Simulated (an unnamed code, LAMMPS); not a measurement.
**A ladder of settings on glassy 57SiO2-27Al2O3-16BaO (mol %) (149 atoms)**

Aim: see how far forces, energy, pressure and gap of glassy 57SiO2-27Al2O3-16BaO (mol %) (149 atoms) move when the settings change, and what each change costs.

Program: the unnamed code. Level of theory: Kohn-Sham DFT, PBE, PAW (set soft_2), plane waves. Results are calculated unless marked as measured.

### Step 1. Set-up

The cell holds 149 atoms: 25 Si, 24 Al, 7 Ba and 93 O. Cell: a = 13.216 Å, b = 13.216 Å, c = 13.216 Å, α = 90.0°, β = 90.0°, γ = 90.0°. 149 atoms (25 Si, 24 Al, 7 Ba, 93 O) placed at random at 2.73 g/cm³, melted at 4000 K for 10 ps at fixed volume with the Morse and Coulomb pair potential with partial charges (Pedone, Malavasi, Menziani, Cormack and Segre, J. Phys. Chem. B 110, 11780 (2006)). Quenched from 4000 K to 300 K at 25 K/ps and fixed volume, held 5 ps.

Limits known from the start: The quench rate of 25 K/ps is orders of magnitude faster than experiment, which tends to freeze in extra defects. The network of bonds at the start is that of the classical potential that made the cell, and needn't be the one that DFT or experiment would give. The Brillouin zone is sampled at Γ only, in a cell whose shortest periodic width is 13 Å. Spin–orbit coupling is left out, which matters for the levels of the heavy elements.

### Step 2. Making the structure

A classical potential makes the cell, at a small fraction of what the same run would cost in DFT.

This step: classical MD, Morse and Coulomb pair potential with partial charges (Pedone, Malavasi, Menziani, Cormack and Segre, J. Phys. Chem. B 110, 11780 (2006)) (LAMMPS 22 Jul 2025 - Update 4).

in.lmp

```
# melt-quench of Si25Al24Ba7O93
units metal
atom_style charge
boundary p p p
region box block 0 13.2156 0 13.2156 0 13.2156
create_box 4 box
mass 1 28.0850   # Si
mass 2 26.9815   # Al
mass 3 137.3270   # Ba
mass 4 15.9990   # O
create_atoms 1 random 25 254758 NULL overlap 1.5 maxtry 2000
create_atoms 2 random 24 254765 NULL overlap 1.5 maxtry 2000
create_atoms 3 random 7 254772 NULL overlap 1.5 maxtry 2000
create_atoms 4 random 93 254779 NULL overlap 1.5 maxtry 2000
pair_style hybrid/overlay pedone 5.5 coul/long 8.0
pair_coeff * * coul/long
pair_coeff 1 4 pedone 0.340554 2.006700 2.100000 1   # Si-O
pair_coeff 2 4 pedone 0.361581 1.900442 2.164818 0.9   # Al-O
pair_coeff 3 4 pedone 0.065011 1.547596 3.393410 5   # Ba-O
pair_coeff 4 4 pedone 0.042395 1.379316 3.618701 22   # O-O
set type 1 charge 2.4
set type 2 charge 1.8
set type 3 charge 1.2
set type 4 charge -1.2
kspace_style pppm 1.0e-4
neigh_modify delay 0 every 1 check yes
thermo_style custom step time temp pe press density
thermo_modify norm yes
timestep 0.002
thermo 100
min_style cg
minimize 1e-4 1e-4 200 2000
reset_timestep 0
velocity all create 4000 254759 mom yes dist gaussian
# [... 11 lines left out ...]
fix md all nvt temp 4000 300 0.2
run 74000 post no
unfix md
thermo 1250
fix md all nvt temp 300 300 0.2
run 2500 post no
unfix md
write_dump all custom glass.dump id type xs ys zs modify sort id
```

The run is started by

```bash
$ lmp -in in.lmp -log none -nocite
```

Numbers of over 12 decimals in the logs are rounded to 6 here.

What it wrote:

```text
LAMMPS (22 Jul 2025 - Update 4)
Created orthogonal box = (0 0 0) to (13.2156 13.2156 13.2156)
Created 25 atoms
Created 24 atoms
Created 7 atoms
Created 93 atoms
PPPM initialization ...
  G vector (1/distance) = 0.38521232
  grid = 15 15 15
  estimated relative force accuracy = 4.6813252e-05
   Step          Time           Temp          PotEng         Press         Density
         0   0              0              0.38491555     526993.31      2.7330252
        88   0.176          0             -14.774802     -44523.878      2.7330252
Minimization stats:
  Stopping criterion = energy tolerance
  Energy initial, next-to-last, final =
     0.384915546248619   -14.773373166004  -14.7748021402414
  Force two-norm initial, final = 398.67235 3.337336
  Iterations, force evaluations = 88 105
   Step          Time           Temp          PotEng         Press         Density
[... 7 lines left out ...]
      2499   4.998          3889.4362     -14.20293      -5258.6502      2.7330252
      3332   6.664          4088.5341     -14.215395     -5482.2096      2.7330252
      4165   8.33           4236.599      -14.224905      3564.6946      2.7330252
      4998   9.996          4265.3746     -14.290448     -12758.325      2.7330252
      5831   11.662         4296.7165     -14.165098      16946.32       2.7330252
[... 1 line left out ...]
   Step          Time           Temp          PotEng         Press         Density
[... 11 lines left out ...]
     80000   160            311.66695     -14.957819     -27480.362      2.7330252
   Step          Time           Temp          PotEng         Press         Density
     80000   160            311.66695     -14.957819     -27480.362      2.7330252
     81250   162.5          308.12728     -14.955711     -10677.724      2.7330252
     82500   165            281.91169     -14.956195     -23404.989      2.7330252
```

### Step 3. Plane-wave single point

The first run fixes the reference, at a cutoff of 420 eV.

input.yaml

```yaml
crystal:
  lattice:
    - [13.2156, 0.0, 0.0]
    - [0.0, 13.2156, 0.0]
    - [0.0, 0.0, 13.2156]
  atoms:
    - { symbol: Si, position: [0.35613, 0.5514, 0.70043] }
    - { symbol: Si, position: [0.62987, 0.47602, 0.01892] }
    - { symbol: Si, position: [0.81737, 0.34078, 0.97554] }
    - { symbol: Si, position: [0.18547, 0.71311, 0.02024] }
    - { symbol: Si, position: [0.47994, 0.36902, 0.7632] }
    - { symbol: Si, position: [0.66786, 0.69961, 0.78347] }
    - { symbol: Si, position: [0.20494, 0.12708, 0.33888] }
    - { symbol: Si, position: [0.94941, 0.7876, 0.36577] }
    - { symbol: Si, position: [0.67994, 0.5894, 0.5667] }
    - { symbol: Si, position: [0.28835, 0.54128, 0.92032] }
    - { symbol: Si, position: [0.94053, 0.75009, 0.72028] }
    - { symbol: Si, position: [0.30941, 0.25767, 0.63039] }
    - { symbol: Si, position: [0.85358, 0.71328, 0.14605] }
    - { symbol: Si, position: [0.61739, 0.65552, 0.1545] }
    - { symbol: Si, position: [0.27298, 0.87116, 0.86069] }
    - { symbol: Si, position: [0.80037, 0.05401, 0.07342] }
    - { symbol: Si, position: [0.65755, 0.16273, 0.93286] }
    - { symbol: Si, position: [0.15728, 0.82852, 0.65887] }
    - { symbol: Si, position: [0.55972, 0.85243, 0.53885] }
    - { symbol: Si, position: [0.19623, 0.10148, 0.89714] }
    - { symbol: Si, position: [0.87795, 0.25457, 0.18545] }
    - { symbol: Si, position: [0.04972, 0.12252, 0.70472] }
    - { symbol: Si, position: [0.30162, 0.26226, 0.17228] }
    - { symbol: Si, position: [0.01372, 0.99496, 0.27717] }
    - { symbol: Si, position: [0.66806, 0.05419, 0.54338] }
    - { symbol: Al, position: [0.66292, 0.2177, 0.70012] }
    - { symbol: Al, position: [0.01771, 0.42935, 0.90152] }
    - { symbol: Al, position: [0.96549, 0.78757, 0.96123] }
    - { symbol: Al, position: [0.89952, 0.2755, 0.6187] }
    - { symbol: Al, position: [0.99922, 0.57633, 0.04067] }
    - { symbol: Al, position: [0.27028, 0.32726, 0.40026] }
    - { symbol: Al, position: [0.5101, 0.6451, 0.93813] }
    [... 111 atom lines left out ...]
    - { symbol: O, position: [0.87135, 0.77812, 0.04384] }
    - { symbol: O, position: [0.01091, 0.91263, 0.93796] }
    - { symbol: O, position: [0.84465, 0.80801, 0.65619] }
    - { symbol: O, position: [0.13669, 0.13679, 0.79466] }
    - { symbol: O, position: [0.96355, 0.05167, 0.75748] }
    - { symbol: O, position: [0.07086, 0.54064, 0.54502] }
kpoints:
  mp_grid: { grid: [1, 1, 1] }
hamiltonian:
  xc: pbe
scf:
  occupations: { method: fixed }
output:
  forces: true
  stress: true
  populations: true
  dos:
    method: { smearing: { sigma: 0.08 } }
    de: 0.1
    projected: { site_lists: { Al: [Al], Ba: [Ba], O: [O], Si: [Si] } }
  eigenvalues: true
  write_density: true
  write_potential: true
  volumetric_format: npy
```

The run is started by

```bash
$ dft run input.yaml --threads 4 --pin off --max-ram 8192MiB --backend cpu --events-out ev --progress --plain --runs-dir out
```

What it wrote:

```text
Engine: dft, aarch64-unknown-linux-gnu
Pseudopotentials: kind: paw
Pseudopotential: Si, paw, valence charge 4, recommended cutoff 420 eV (normal), Si.paw
Pseudopotential: Al, paw, valence charge 3, recommended cutoff 420 eV (normal), Al.paw
Pseudopotential: Ba, paw, valence charge 10, recommended cutoff 420 eV (normal), Ba.paw
Pseudopotential: O, paw, valence charge 6, recommended cutoff 420 eV (normal), O.paw
[... 5 lines on functional and potentials left out ...]
Crystal: 149 atoms, lattice volume = 2308.132 Å³
Basis set: ecut = 420 eV, 45025 PW (Γ), exchange–correlation on 180×180×180 points (8 copies of the dense FFT grid, shifted against one another)
Bands: 549, of which v1, the nominal top of the filled ones, is band 400 counted from 1 (399 counted from 0)
Symmetry: 1 space group operations
Space group: P1 (ITA 1), of the structure as read, at distance tolerance 1.3e-4 Å
k-points: 1
[... 9 lines on functional and potentials left out ...]
Initial density: superposition of atomic densities (neutral atoms: chi_scale 0, normalization atom), corrected by the library's trained network
Initial wavefunctions: pseudopotential atomic-orbital guess
Functional: x = pbe(κ = 0.804, μ = 0.219515), c = pbe(β = 0.066725)
SCF iter   1: F=—  HF=-123393.815590 eV  |F-HF|=—  |Δ(HF+E_count)|=         —  Δρ=2.16e-3  dr2=1.79e-1  ethr=1.77e-3  ⟨swp⟩=5.0  Hψ=2136  notcnv=0  defer=145
preconditioner: auto → Resta (q_TF=auto, 2.287 Å⁻¹)  ε∞=3.1  [insulator: Δε(μ)=3.042 eV  Ē_g=14.868 eV  n_scr=460 (ndim 8)  ℏωp=21.7 eV  f_vac=0.190  ε∞_Penn≈3.1]
SCF iter   2: F=—  HF=-123393.808422 eV  |F-HF|=—  |Δ(HF+E_count)|=   7.17e-3  Δρ=1.12e-3  dr2=4.76e-2  ethr=2.24e-5  ⟨swp⟩=3.0  Hψ=886  notcnv=0  defer=147
SCF iter   3: F=—  HF=-123393.810128 eV  |F-HF|=—  |Δ(HF+E_count)|=   1.71e-3  Δρ=5.67e-4  dr2=1.31e-2  ethr=5.95e-6  ⟨swp⟩=4.0  Hψ=716  notcnv=0  defer=147
SCF iter   4: F=—  HF=-123393.809218 eV  |F-HF|=—  |Δ(HF+E_count)|=   9.10e-4  Δρ=1.85e-4  dr2=1.19e-3  ethr=1.63e-6  ⟨swp⟩=4.0  Hψ=724  notcnv=0  defer=147
SCF iter   5: F=—  HF=-123393.809337 eV  |F-HF|=—  |Δ(HF+E_count)|=   1.19e-4  Δρ=1.43e-4  dr2=4.62e-4  ethr=1.49e-7  ⟨swp⟩=3.0  Hψ=719  notcnv=0  defer=147
SCF iter   6: F=—  HF=-123393.809250 eV  |F-HF|=—  |Δ(HF+E_count)|=   8.67e-5  Δρ=4.35e-5  dr2=5.46e-5  ethr=5.77e-8  ⟨swp⟩=3.0  Hψ=718  notcnv=0  defer=147
SCF iter   7: F=—  HF=-123393.809967 eV  |F-HF|=—  |Δ(HF+E_count)|=   7.17e-4  Δρ=1.88e-5  dr2=1.06e-5  ethr=6.83e-9  ⟨swp⟩=3.0  Hψ=1332  notcnv=0  defer=147
SCF iter   8: F=—  HF=-123393.809965 eV  |F-HF|=—  |Δ(HF+E_count)|=   1.47e-6  Δρ=1.21e-5  dr2=3.56e-6  ethr=1.32e-9  ⟨swp⟩=2.0  Hψ=737  notcnv=0  defer=147
SCF iter   9: F=—  HF=-123393.809964 eV  |F-HF|=—  |Δ(HF+E_count)|=   1.14e-6  Δρ=2.98e-6  dr2=2.98e-7  ethr=4.46e-10  ⟨swp⟩=2.0  Hψ=732  notcnv=0  defer=147
SCF iter  10: F=—  HF=-123393.809964 eV  |F-HF|=—  |Δ(HF+E_count)|=   8.97e-8  Δρ=2.20e-6  dr2=1.09e-7  ethr=1.25e-11  ⟨swp⟩=25.0  Hψ=6232  notcnv=0
SCF iter  11: F=-123393.809964 eV  HF=-123393.809964 eV  |F-HF|=1.33e-8  |Δ(HF+E_count)|=   3.95e-8  Δρ=6.67e-7  dr2=1.31e-8  ethr=1.25e-11  ⟨swp⟩=9.0  Hψ=3456  notcnv=0
SCF 1 converged in 11 iterations: F = -123393.809964 eV  dr2 = 1.31e-8
  greatest PAW one-centre occupation: 0.955 electrons in one spin orbital (limit 2), on the Ba atom at site 53 (counted from 0), in its partial waves of l = 0
WARN: The input density's exchange-correlation potential varies sharply where the density is thin. Do not read a vacuum level from v_tot or v_xc, or from such a field of the output density. On a cell that repeats whose density bears no net charge and no dipole along the vacuum's axis use v_es (v_loc + v_h of the components); [...]
SCF converged after 11 iterations
Free energy (F): -123393.809964 eV
Harris-Foulkes:  -123393.809964 eV  (|F-HF|=1.33e-8)
Internal energy: -123393.809964 eV  (E = F + TS)
E sigma→0 (E₀):  -123393.809964 eV
Fermi energy:    3.614060 eV
--- Per-component energies (eV) ---
  E_band       = -3591.435887
  E_kinetic    = 19514.243157
  E_local      = -65674.004354  (includes V_loc(G=0)·N_el)
  E_nonlocal   = 5715.939079
  E_hartree    = 26182.008054
  E_xc         = -10464.685766
  E_vxc        = -11689.098261  (∫ρ·V_xc dr)
  E_paw        = -75407.476551  (= ΣΔE_a)
  E_vpaw       = -3822.769083  (= ΣTr[D̂ρ^β])
  E_aug_tail   = 0.237003  (compensation charges beyond the density's cutoff)
  E_ewald      = -23260.070586
  E_smearing   = -0.000000  (= −TS)
  E_closure    = 0.000000  (closes the sum)
  Σ components = -123393.809964   (vs F -123393.809964, Δ=0.00e0)
--- Forces (eV/Å), atoms counted from 1 ---
  atom   1  Si     2.07892417     0.83904061     5.10311960
  atom   2  Si     0.57517063    -0.56157003    -2.86809944
  atom   3  Si    -0.79736421     1.88079067     2.43150370
  atom   4  Si     0.93447634     0.68414597     0.53690881
  atom   5  Si    -0.39769663    -2.87767581     3.84118202
  atom   6  Si    -1.97097794    -0.40152127    -1.62458706
  atom   7  Si     1.09048345     0.22788844     0.32422002
  atom   8  Si     0.28307734    -0.22598294    -1.00159452
  atom   9  Si     1.27095328    -0.49404393     1.11477320
  atom  10  Si     0.62992783    -1.23425211    -2.56096370
  atom  11  Si     1.79046336     1.42342142    -0.74674489
  atom  12  Si     0.12182558    -1.15076904    -1.00880393
  atom  13  Si    -1.38042830    -0.91946571     0.84911487
  atom  14  Si    -2.53195187     1.34126428     0.18782128
[...]
atom 148  O      0.68008936     1.19802672    -1.15211049
  atom 149  O     -0.94615022    -2.07909070     0.66898298
  max |Σ_I F_I| component: 1.42e-4 eV/Å
--- Stress (GPa, compression-positive) ---
        4.675180      -1.191450       0.844101
       -1.191452       4.869274       1.916546
        0.844099       1.916549       1.536828
  P = ⅓ Tr σ = 3.6938 GPa (36.938 kbar)
--- Band table (eV) ---
  k-point 0: bands = ["-24.5644", "-24.0596", "-24.0111", "-23.8512", [... 533 levels ...], "12.1062", "12.1372", "12.1667", "12.1840", "12.2075", "12.2287", "12.2525", "12.2668", "12.3073", "12.3167", "12.3218", "12.3309"]
--- Löwdin populations: 149 sites ---
  site symbol       q [e]
     0     Si      2.2322
     1     Si      2.2387
     2     Si      2.2483
[...]
148      O      6.9431
  spilling = 0.011859 (of n_electrons = 800.000000)
```

It took 78 s on 4 threads of Arm Neoverse V2, shared host; peak memory 3.4 GiB; 5 min of CPU time.

Reading the cycles: dr2 is the Hartree energy of the density residual (eV), the measure of convergence; HF is the Harris–Foulkes estimate of the energy, which meets the free energy F at convergence.

The program notes that the exchange-correlation potential is rough where the density is thin.

Numbers from this run:

* free energy: -123393.8100 eV
* free energy per atom: -828.1464 eV/atom
* SCF cycles: 11
* pressure: 3.694 GPa
* r.m.s. force component: 1.267 eV/Å
* longest force: 5.574 eV/Å
* Fermi energy: 3.614 eV
* gap (highest filled to lowest empty level): 2.882 eV
* spilling of the projection: 0.01186

The r.m.s. force component of 1.3 eV/Å and the pressure of 3.7 GPa set the scale for the differences below.

### Step 4. Functional HSE06

HSE06 mixes in a quarter of exact exchange at short range, which counters self-interaction, at a higher cost.

This step: Kohn-Sham DFT, HSE06, PAW (set soft_2), plane waves (unnamed code).

input.yaml: that of step 3 with these lines changed.

```diff
@@ -10,3 +10,3 @@
 hamiltonian:
-  xc: pbe
+  xc: hse06
 scf:
@@ -22,4 +22 @@
   eigenvalues: true
-  write_density: true
-  write_potential: true
-  volumetric_format: npy
```

What it wrote:

```text
Warning: output.stress: scf.convergence.dr2_threshold = 1e-7 eV (the SCF's general default) is looser than the 1.6e-9 eV advised for a printed stress (1e-10 eV for each atom of the cell: 149, of which 16 are counted). What an SCF threshold leaves in a stress goes as its square root, and in the free energy as the threshold itself, and one threshold admits the most on a small cell: [...]
Warning: output.stress: scf.exx.energy_threshold = 1e-6 eV is looser than the 1.6e-7 eV advised for a stress under a hybrid functional (1e-8 eV for each atom of the cell: 149, of which 16 are counted). Every SCF of the exchange loop can meet its threshold on dr2 while the loop round them stops early: [...]
Engine: dft, aarch64-unknown-linux-gnu
Pseudopotentials: kind: paw
Pseudopotential: Si, paw, valence charge 4, recommended cutoff 420 eV (normal), Si.paw
Pseudopotential: Al, paw, valence charge 3, recommended cutoff 420 eV (normal), Al.paw
Pseudopotential: Ba, paw, valence charge 10, recommended cutoff 420 eV (normal), Ba.paw
Pseudopotential: O, paw, valence charge 6, recommended cutoff 420 eV (normal), O.paw
Functional definition: HSE06
  parameter a = 0.25
  parameter omega = 0.11/bohr
  exchange = pbe_x - a*pbe_x_sr(omega) + a*exact_x_sr(omega)
  correlation = pbe_c
davidson cushion auto → on  (no smearing: the cushion is to keep the highest requested band from converging to the state above it; pin scf.eigensolver.cushion to override)
Error: memory limit exceeded: the `exchange build` phase needs 11.02 GiB against the run's memory maximum of 8.00 GiB (the exchange builds sum over pairs of orbitals there, since a memory limit declined their separable form; under a limit of 9.96 GiB or more they keep it and this SCF can start, though a later check can ask for more); [...]
with nothing else changed it takes a maximum of at least 9.96 GiB: --max-ram 9.96GiB where that set the maximum, else more of the term that did, and with no share typed, where 9.96 GiB is over 0.8 of the host's memory or its container's limit, [...]
```

It took 18 s on 4 threads; peak memory 0.41 GiB.

The run ended with an error.

The program's message: “Error: memory limit exceeded: the `exchange build` phase needs 11.02 GiB against the run's memory maximum of 8.00 GiB (the exchange builds sum over pairs of orbitals there, since a memory limit declin …”

The refusal is over memory: the job needs 11.02 GiB where 8.00 GiB were allowed.

### Step 5. Functional HSE06

After the refusal for memory the run is tried again with basis.xc_grid typed, in the hope of saving memory. Against the reference, the functional becomes HSE06 and the exchange-correlation grid changes.

input.yaml: that of step 4 with these lines changed.

```diff
@@ -22 +22,3 @@
   eigenvalues: true
+basis:
+  xc_grid: 1
```

What it wrote:

```text
Warning: output.stress: scf.convergence.dr2_threshold = 1e-7 eV (the SCF's general default) is looser than the 1.6e-9 eV advised for a printed stress (1e-10 eV for each atom of the cell: 149, of which 16 are counted). What an SCF threshold leaves in a stress goes as its square root, and in the free energy as the threshold itself, and one threshold admits the most on a small cell: [...]
Warning: output.stress: scf.exx.energy_threshold = 1e-6 eV is looser than the 1.6e-7 eV advised for a stress under a hybrid functional (1e-8 eV for each atom of the cell: 149, of which 16 are counted). Every SCF of the exchange loop can meet its threshold on dr2 while the loop round them stops early: [...]
Engine: dft, aarch64-unknown-linux-gnu
Pseudopotentials: kind: paw
Pseudopotential: Si, paw, valence charge 4, recommended cutoff 420 eV (normal), Si.paw
Pseudopotential: Al, paw, valence charge 3, recommended cutoff 420 eV (normal), Al.paw
Pseudopotential: Ba, paw, valence charge 10, recommended cutoff 420 eV (normal), Ba.paw
Pseudopotential: O, paw, valence charge 6, recommended cutoff 420 eV (normal), O.paw
[... 5 lines on functional and potentials left out ...]
davidson cushion auto → on  (no smearing: the cushion is to keep the highest requested band from converging to the state above it; pin scf.eigensolver.cushion to override)
Error: memory limit exceeded: the `exchange build` phase needs 10.86 GiB against the run's memory maximum of 8.00 GiB (the exchange builds sum over pairs of orbitals there, since a memory limit declined their separable form; under a limit of 9.80 GiB or more they keep it and this SCF can start, though a later check can ask for more); [...]
with nothing else changed it takes a maximum of at least 9.80 GiB: --max-ram 9.80GiB where that set the maximum, else more of the term that did, and with no share typed, where 9.80 GiB is over 0.8 of the host's memory or its container's limit, [...]
```

Elapsed: 18 s, on 4 threads; peak memory 0.4 GiB.

The run ended with an error.

The program's message: “Error: memory limit exceeded: the `exchange build` phase needs 10.86 GiB against the run's memory maximum of 8.00 GiB (the exchange builds sum over pairs of orbitals there, since a memory limit declin …”

The refusal is over memory: the job needs 10.86 GiB where 8.00 GiB were allowed.

[end of part 1 of 2]

[Logs are printed without paths, hosts, clocks, repeated set-up lines and the standing remarks that a program may print on its own settings, such as how far it seeks lower states.]

[Hosts, paths, dates, database ids (printed as entryN), source tags and the programs' standing remarks are cut or masked in the printed files.]
